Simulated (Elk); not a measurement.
# EuZn2P2: moments or none

Wanted: the moments of EuZn2P2 and the energy gained by spin polarisation.

Method: PBE; all-electron APW+lo, Dirac cores, scalar-relativistic bands, in Elk 11.2.3 (patched build).

The experiments to compare with:

For EuZn2P2, trigonal anti-La2O3 (CaAl2Si2) type (Sn-flux-grown single crystal), “Dipolar Magnetic Interactions and A-type Antiferromagnetic Order in the Zintl Phase Insulator EuZn2P2” (2022, arxiv:2203.12739) gives, by magnetisation versus field: moment (saturation moment per Eu, both field directions) 7 μB [saturation moment in the field-polarised state, not the zero-field ordered moment].

Most raw output is cut from this account.

### 1. The structure

The structure is trigonal, space group P-3m1 (No. 164). The conventional cell has a = 4.064 Å, b = 4.064 Å, c = 6.911 Å, α = 90.00°, β = 90.00°, γ = 120.00°. Nearest to Eu lie 6 P at 3.00 Å. Zn has 4 P at 2.44 to 2.51 Å nearest. Nearest to P lie 4 Zn at 2.44 to 2.51 Å and 3 Eu at 3.00 Å. Farther neighbours are not listed.

The cell comes from a database of computed structures and need not be the stable phase.

### 2. Run 1 (ferro +)

The parallel start comes first: it fits the smallest cell, keeps the most symmetry and shows whether parallel moments form.

The last three numbers of an atom's line are a seed field in its sphere. It points against the wanted moment and shrinks by the factor reducebf each loop.

elk.in reads:

```
tasks
  0
  33
  73

xctype
  20

reducebf
  0.6

epsengy
  1e-05

maxscl
  100

rgkmax
  7.0

nempty
  12

swidth
  0.003

lmaxi
  3

spinpol
  .true.

sppath
  './'

avec
  7.68020246292 0.00000000000 0.00000000000
  -3.84010123156 6.65125043914 0.00000000000
  0.00000000000 0.00000000000 13.05938142765

atoms
  3
  'Eu.in'
  1
  0.0000000000 0.0000000000 0.0000000000   0.000000 0.000000 -0.750000
  'Zn.in'
  2
  0.6666666700 0.3333333300 0.3659414300   0.000000 0.000000 0.000000
  0.3333333300 0.6666666700 0.6340585700   0.000000 0.000000 0.000000
  'P.in'
  2
  0.6666666700 0.3333333300 0.7297661800   0.000000 0.000000 0.000000
  0.3333333300 0.6666666700 0.2702338200   0.000000 0.000000 0.000000

ngridk
  8 8 4

plot3d
  0 0 0
  1 0 0
  0 1 0
  0 0 1
  21 21 35
```

Started as:

```sh
OMP_NUM_THREADS=2 elk
```

It took 9.2 min on 2 threads of Arm Neoverse V2, shared host; peak memory 0.37 GiB; 18 min of CPU time.

Spin moment in the muffin-tin sphere by atom:

| atom | spin moment in the muffin-tin sphere (μB) |
| --- | --- |
| Eu1 | 6.80 |
| Zn2 | 0.00 |
| Zn3 | 0.00 |
| P4 | -0.03 |
| P5 | -0.03 |

Numbers from this step:

| Item | Value |
| --- | --- |
| density of states at the Fermi level | 1.327 states/eV/cell |
| moment between the spheres | 0.2334 μB |
| magnetization | 6.987 μB |
| final state | ferromagnetic |

After 23 cycles the largest moment stands at 6.80 μB.

### 3. Order 2, typed as no spin polarisation

A run without seeds gives the energy of the state without moments.

Edit elk.in of step 2 so:

```diff
@@ -2,4 +2,2 @@
   0
-  33
-  73
 
@@ -7,5 +5,2 @@
   20
-
-reducebf
-  0.6
 
@@ -29,5 +24,2 @@
 
-spinpol
-  .true.
-
 sppath
@@ -44,3 +36,3 @@
   1
-  0.0000000000 0.0000000000 0.0000000000   0.000000 0.000000 -0.750000
+  0.0000000000 0.0000000000 0.0000000000   0.000000 0.000000 0.000000
   'Zn.in'
@@ -56,8 +48 @@
   8 8 4
-
-plot3d
-  0 0 0
-  1 0 0
-  0 1 0
-  0 0 1
-  21 21 35
```

Started as:

```sh
OMP_NUM_THREADS=2 elk
```

It took 78 s on 2 threads; peak memory 0.17 GiB; 2.5 min of CPU time.

Numbers from this step:

```yaml
density_of_states_at_the_fermi_level: 37.35 states/eV/cell
final_state: non-magnetic (no spin polarisation)
```

It lies 6785 meV a seeded atom over the first start.

### 4. The states side by side

These are free energies at a smearing of 0.0816 eV, so its entropy term is in the differences. They are divided by the number of seeded atoms, so that cells of unlike size compare.

Orders:

| start | final state | typed order kept | energy over the lowest (meV a seeded atom) | largest sphere moment (μB) | net moment (μB a primitive cell) | DOS at the Fermi level (states/eV a primitive cell) | mesh matched | CPU time (s) |
| --- | --- | --- | --- | --- | --- | --- | --- | --- |
| ferro + | ferromagnetic | yes | 0 | 6.804 | 6.987 | 1.327 | yes | 1080 |
| no spin polarisation | non-magnetic | - | 6785 | 0 | 0 | 37.35 | yes | 149.9 |

### 5. Orbital moments

Orbital moments arise only with spin–orbit coupling, and measured moments hold them.

The run goes on from the saved lowest state, with the moments along the z axis of the cell.

Edit elk.in of step 3 so:

```diff
@@ -1,3 +1,4 @@
 tasks
-  0
+  1
+  15
 
@@ -5,2 +6,5 @@
   20
+
+reducebf
+  0.6
 
@@ -24,2 +28,11 @@
 
+spinpol
+  .true.
+
+spinorb
+  .true.
+
+cmagz
+  .true.
+
 sppath
@@ -36,3 +49,3 @@
   1
-  0.0000000000 0.0000000000 0.0000000000   0.000000 0.000000 0.000000
+  0.0000000000 0.0000000000 0.0000000000   0.000000 0.000000 -0.000750
   'Zn.in'
```

Started as:

```sh
OMP_NUM_THREADS=2 elk
```

Run time: 11 min. Hardware: 2 threads; peak memory 0.37 GiB; 22 min of CPU time.

Spin moment in the muffin-tin sphere by atom:

| atom | spin moment in the muffin-tin sphere (μB) |
| --- | --- |
| Eu1 | 6.76 |
| Zn2 | 0.00 |
| Zn3 | 0.00 |
| P4 | -0.03 |
| P5 | -0.03 |

This step gave:

```yaml
density_of_states_at_the_fermi_level: 1.490 states/eV/cell
moment_between_the_spheres: 0.2320 μB
magnetization: 6.942 μB
final_state: ferromagnetic
```

Orbital moment <L> in the sphere by atom:

| atom | x (μB) | y (μB) | z (μB) | size |
| --- | --- | --- | --- | --- |
| Eu1 | 0.000 | 0.000 | -0.248 | 0.248 |
| Zn2 | 0.000 | 0.000 | 0.000 | 0.000 |
| Zn3 | 0.000 | 0.000 | 0.000 | 0.000 |
| P4 | 0.000 | 0.000 | 0.001 | 0.001 |
| P5 | 0.000 | 0.000 | 0.001 | 0.001 |

### 6. What came out

```yaml
lower_run: with moments
largest_site_moment: 6.80 μB
energy_gained_by_spin_polarisation: 6785 meV a seeded atom
with_spin_orbit_coupling_largest_spin_moment_and_its_orbital_moment: 6.76 and -0.248 μB
```

In words: The crystal holds moments, up to 6.80 μB, and gains 6785 meV a seeded atom by them. The shell is near half filling, so the orbital moment is small beside the spin. A half-filled f shell should have none: without a U, f states near the Fermi level give this artefact. No antiferromagnetic order was tried, so the session says nothing on how the moments order. A measured saturation moment is set beside the cell's net spin and orbital moment from the run with spin–orbit coupling, divided by the number of magnetic atoms. The f shell is half filled, so the spin-only picture is fair. Without a U the functional spreads the 4f electrons too much, so the state and its energies are unreliable.

Computed beside measured:

```
        quantity  measured            PBE
moment (Eu) (μB)         7  6.70 (-4.4 %)
```

Measured values from arxiv:2203.12739 (2022).

Verdict: The moment is off by -4.4 %. No cell relaxation is part of this session.

[Logs and program files are shortened in this print: banners, set-up blocks, solver, clock and traceback lines can be left out without a mark of their own.]

[Logs are printed without paths, hosts, clocks, repeated set-up lines and the standing remarks that a program may print on its own settings, such as how far it seeks lower states.]

[Hosts, paths, dates, database ids (printed as entryN), source tags and the programs' standing remarks are cut or masked in the printed files.]

[Where a cell is said to come from a database of computed structures, the database is the Materials Project.]
